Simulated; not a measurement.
# The vacancy V_Ga in GaN (F-43m) at charge −3, part 2 of 2

Aim: the structure, spin and electronic states of V_Ga in GaN (F-43m) with charge −3. The model is a cell of 54 host atoms with 1 Ga taken out.

Plane-wave PAW DFT, r2SCAN and HSE06; relaxation and single points of a defect supercell at fixed charge in a uniform background.

So far: The starting structure; Relaxation, r2SCAN.

### Step 3. Single point on the relaxed structure

Level of this step: plane-wave PAW DFT, r2SCAN; single point of a supercell at fixed charge in a uniform background; PAW set soft_1.

This run also reports how far each state near the gap is spread.

qm3.semi/input.yaml

```yaml
crystal:
  checkpoint: "../qm3.relax.run"
  host: checkpoint
total_charge: -3
basis:
  ecutwfc: 500
  xc_grid: 2
hamiltonian:
  xc: r2scan
  pseudopotentials: { kind: paw, paw: { folder: soft_1 } }
kpoints:
  mp_grid: { grid: [2, 2, 2], shift: [0.5, 0.5, 0.5] }
scf:
  occupations: { method: fermi_dirac, width: 0.01 }
  max_iter: 60
output:
  forces: true
  charged_corrections:
    epsilon: 6.0
    static_epsilon: 10.56
    defect_position: [0.333333, 0.666667, 0.666667]
  eigenvalues: true
  eigenstates: { localisation: true }
checkpoint:
  read: "../qm3.relax.run"
  write: "../qm3.semi.run"
  compress: false
  write_wavefunctions: false
  write_every: 100000
```

Launch:

```
> dft run input.yaml --threads 32 --pin off --max-ram 84787MiB --backend cuda --events-out ev --progress --plain --runs-dir out --max-vram 78GiB
```

Numbers of over 12 decimals in the logs are rounded to 6 here.

Output:

```text
[...]
crystal.checkpoint: the structure is that of <dir>, a `relax` run, at its step 5: its result, under r2scan at a charge of -3 e; 53 atoms read, 0 with a starting moment; crystal.structure_sha256 for this input is
[...]
device memory: the entry about to start is reckoned to put 10.8 GiB on a device that reports 151.6 GiB free (of which the cap on the GPU budget leaves the run 78.0 GiB)
GPU FFT provider: cuFFT
GPU libraries: cuBLAS 13.8.1, cuFFT 12.4.0, cuSOLVER 12.3.2
GPU matrix products: emulated (plane waves: as basis.precision tells), large ones in fixed point in workspaces of 1.00 GiB
Crystal: 53 atoms, lattice volume = 614.353 Å³
Basis set: ecut = 500 eV, 15593 PW (Γ), exchange–correlation on 144×144×144 points (8 copies of the dense FFT grid, shifted against one another)
Bands: 291, of which v1, the nominal top of the filled ones, is band 238 counted from 1 (237 counted from 0)
Symmetry: 1 space group operations
[...]
k-points: 4 of 8 (time reversal used)
[...]
Stability of the state it starts from, as read at its close in the unpolarized treatment: not read negative (Ritz values of 1 − χ₀K, real part plus size of imaginary part, from 1.2 to 1.7, by its mixing steps under no symmetry)
[...]
GPU buffer pool allocated for 373248 grid points (all kernels)
GPU transforms: local potential and band sums: pruned to the plane-wave sphere, on 72×72×72
[...]
SCF iter   2: F=-108934.853065 eV  HF=-108934.853065 eV  |Δ(HF+E_count)|=   7.42e-9  Δρ=1.26e-6  dr2=1.27e-8  dr2_τ=1.91e-10  Hψ=3051
SCF 1 converged in 2 iterations: F = -108934.853065 eV  dr2 = 1.27e-8
[...]
SCF converged after 2 iterations
Free energy (F): -108934.853065 eV
[...]
Internal energy: -108934.853065 eV  (E = F + TS)
E sigma→0 (E₀):  -108934.853065 eV
Fermi energy:    10.971677 eV
[...]
--- Forces (eV/Å), atoms counted from 1 ---
  atom   1  Ga     0.00014920    -0.00006846     0.00018882
  atom   2  N      0.00032301    -0.00079663    -0.00038869
  [... 4 atoms left out ...]
  [... 47 more lines of this table ...]
  max |Σ_I F_I| component: 1.58e-3 eV/Å
--- Charged-cell corrections in eV (Makov–Payne, q = -3.000 e, ε = 6.000 of the electrons, 10.560 with the ions) ---
[...]
E_corr1          = +3.669272  (monopole, q²α_M/2εL)
  F Makov-Payne    = n/a  (the rows are of the electrons' constant alone; dft place-levels tells what screens the charge)
[...]
--- Band table (eV) ---
[...]
```

The job ended after 2.2 s (1 × NVIDIA GB200 with 32 threads of Arm Neoverse V2, shared host; peak memory 1.6 GiB).

States next to the filling edge at the first k-point, on the run's own zero (eigenstates.tsv). The participation number counts the atoms that a state is spread over, of 53; bands count from 0.

```csv
spin,band,energy (eV),occupation,participation,largest share on,share
both,232,8.488,2.00,25.3,N35,0.10
both,233,8.781,2.00,30.6,N35,0.07
both,234,8.781,2.00,30.6,N35,0.07
both,235,9.770,2.00,3.2,N35,0.54
both,236,10.066,2.00,4.2,N30,0.45
both,237,10.066,2.00,4.2,N18,0.34
both,238,11.870,0.00,50.8,N2,0.03
both,239,13.571,0.00,48.4,Ga36,0.03
both,240,13.621,0.00,45.4,N37,0.03
both,241,13.636,0.00,47.8,Ga42,0.03
both,242,13.636,0.00,47.8,Ga38,0.03
```

Under r2SCAN at the first k-point of a 2×2×2 shifted mesh, the highest filled state is spread over 4 of 53 atoms, and the lowest empty one, 1.80 eV above it, is spread over 51 of 53 atoms.

### Step 4. Single point on the relaxed structure, HSE06

Exact exchange opens the gap and lessens the self-interaction that spreads bound carriers; this run is a single point, since a relaxation would cost many times more. This run also reports how far each state near the gap is spread.

qm3.hybm/input.yaml, as its differences from qm3.semi/input.yaml of step 3:

```diff
@@ -5,6 +5,6 @@
 basis:
-  ecutwfc: 500
+  ecutwfc: 420
   xc_grid: 2
 hamiltonian:
-  xc: r2scan
+  xc: hse06
   pseudopotentials: { kind: paw, paw: { folder: soft_1 } }
@@ -24,4 +24,3 @@
 checkpoint:
-  read: "../qm3.relax.run"
-  write: "../qm3.semi.run"
+  write: "../qm3.hybm.run"
   compress: false
```

Output:

```text
[...]
Crystal: 53 atoms, lattice volume = 614.353 Å³
Basis set: ecut = 420 eV, 12039 PW (Γ), exchange–correlation on 128×128×128 points (8 copies of the dense FFT grid, shifted against one another)
Bands: 291, of which v1, the nominal top of the filled ones, is band 238 counted from 1 (237 counted from 0)
Symmetry: 1 space group operations
[...]
k-points: 4 of 8 (time reversal used)
[...]
SCF iter   1: F=—  HF=-108728.134964 eV  |Δ(HF+E_count)|=         —  Δρ=9.90e-2  dr2=6.53e1  Hψ=3317
[...]
SCF iter   2: F=—  HF=-108713.459565 eV  |Δ(HF+E_count)|=    1.47e1  Δρ=3.82e-2  dr2=5.37e0  Hψ=5982
eigensolver tolerance schedule: the retry pair's looser diagonalisation over-reported the residual by 0.16 of it (diagonalisation noise at 0.18 of the residual, at the tolerance the schedule requests for it); [...]
[...]
SCF 3 converged in 6 iterations: F = -108725.972595 eV  dr2 = 7.57e-9
[...]
hybrid outer 2: dexx = +2.431e-5 eV, tail = 5.85e-7 eV, Δε = 3.85e-3 eV (about 9.96e-5 eV left of the loop's levels), ΔF = 5.01e-3 eV/Å (tail 8.52e-4)
hybrid SCF converged: 2 outer / 13 inner (+6 warm-up), last move |dexx| = 2.43e-5 eV, tail = 5.85e-7 eV
Stability not checked: this state was not tested for a lower state beside it, because the functional holds exact exchange (a hybrid, or Hartree-Fock), whose exchange loop this test does not read (fock_operator; see scf.lower_state_search)
Free energy (F): -108725.972589 eV
[...]
Internal energy: -108725.972589 eV  (E = F + TS)
E sigma→0 (E₀):  -108725.972589 eV
Fermi energy:    10.791397 eV
[...]
--- Forces (eV/Å), atoms counted from 1 ---
  atom   1  Ga    -0.00434567    -0.00003620     0.00022642
  atom   2  N      0.00464561    -0.00527583    -0.00470427
  [... 4 atoms left out ...]
  [... 47 more lines of this table ...]
  max |Σ_I F_I| component: 3.48e-5 eV/Å
[...]
E_corr1          = +3.669272  (monopole, q²α_M/2εL)
[...]
--- Band table (eV) ---
[...]
```

Run time: 14 s. Hardware: 1 × NVIDIA GB200 with 32 threads; peak memory 3.2 GiB.

Under HSE06 at a 2×2×2 shifted mesh the largest force component on this structure is 0.05 eV/Å.

Under HSE06 at the first k-point of a 2×2×2 shifted mesh, the highest filled state is spread over 4 of 53 atoms, and the lowest empty one, 2.65 eV above it, is spread over 51 of 53 atoms.

From the caveats of place-levels on the HSE06 run of this state at a 2×2×2 shifted mesh, each cut to its opening words:

- charge −3: how wide its charge is, is not read beside other atoms or cores, and a band state would take no correction
- charge −3: its alignment with the host at atomic sites is doubtful: the mean over the far sites moves by +0.3772 eV from their farther parts to their nearer, more than [...]

### Step 5. Outcome

| Item | Value |
| --- | --- |
| charge | −3 |
| total moment | none, the run has no spin polarisation |
| energy gained in the first finished relaxation of this state as set up | 2.89 eV, from the randomly displaced start |
| largest displacement from the ideal sites (r2SCAN) | 0.11 Å |
| atoms nearest to the centre (r2SCAN) | N 2.05, N 2.06, N 2.06, N 2.06, Ga 3.12, Ga 3.12, Ga 3.12, Ga 3.12, Ga 3.12, Ga 3.12, Ga 3.12, Ga 3.12, Ga 3.12, Ga 3.13 Å |
| correction by place-levels, image charge and alignment (HSE06) | 3.20 eV |
| highest filled state at the first k-point (r2SCAN, 2×2×2 shifted mesh) | spread over 4 of 53 atoms |
| lowest empty state at the first k-point (r2SCAN, 2×2×2 shifted mesh) | 1.80 eV above it, spread over 51 of 53 atoms |
| highest filled state at the first k-point (HSE06, 2×2×2 shifted mesh) | spread over 4 of 53 atoms |
| lowest empty state at the first k-point (HSE06, 2×2×2 shifted mesh) | 2.65 eV above it, spread over 51 of 53 atoms |

In words: At charge −3 the cell relaxes by 2.89 eV from its start (a figure that depends in part on that start) in its first finished relaxation; after the last one (r2SCAN) atoms stand up to 0.11 Å from the ideal sites; at the first k-point (r2SCAN, 2×2×2 shifted mesh) the highest filled state is spread over 4 of 53 atoms and the lowest empty one lies 1.80 eV above it. place-levels (HSE06) holds charge −3 at 0 μB, and puts (−2/−3) at 2.29 eV above the valence top, with a gap of 3.00 eV. The energy fell by 2.891 eV from the randomly displaced start; against the sites as typed, N35 ends farthest off, by 0.11 Å, once the mean shift is taken out. Keep in mind (r2SCAN results): r2SCAN makes the gap too small and tends to spread out bound carriers.

[Logs are printed without paths, hosts, clocks, repeated set-up lines and the standing remarks that a program may print on its own settings, such as how far it seeks lower states.]

[Hosts, paths, dates, database ids (printed as entryN), source tags and the programs' standing remarks are cut or masked in the printed files.]

[A defect's name tells the site on which it was built; relaxed atoms can leave that site.]

[For some hosts the program warned that the k-mesh of the response run may be too coarse for force constants and the static dielectric constant; such warnings are not shown here.]
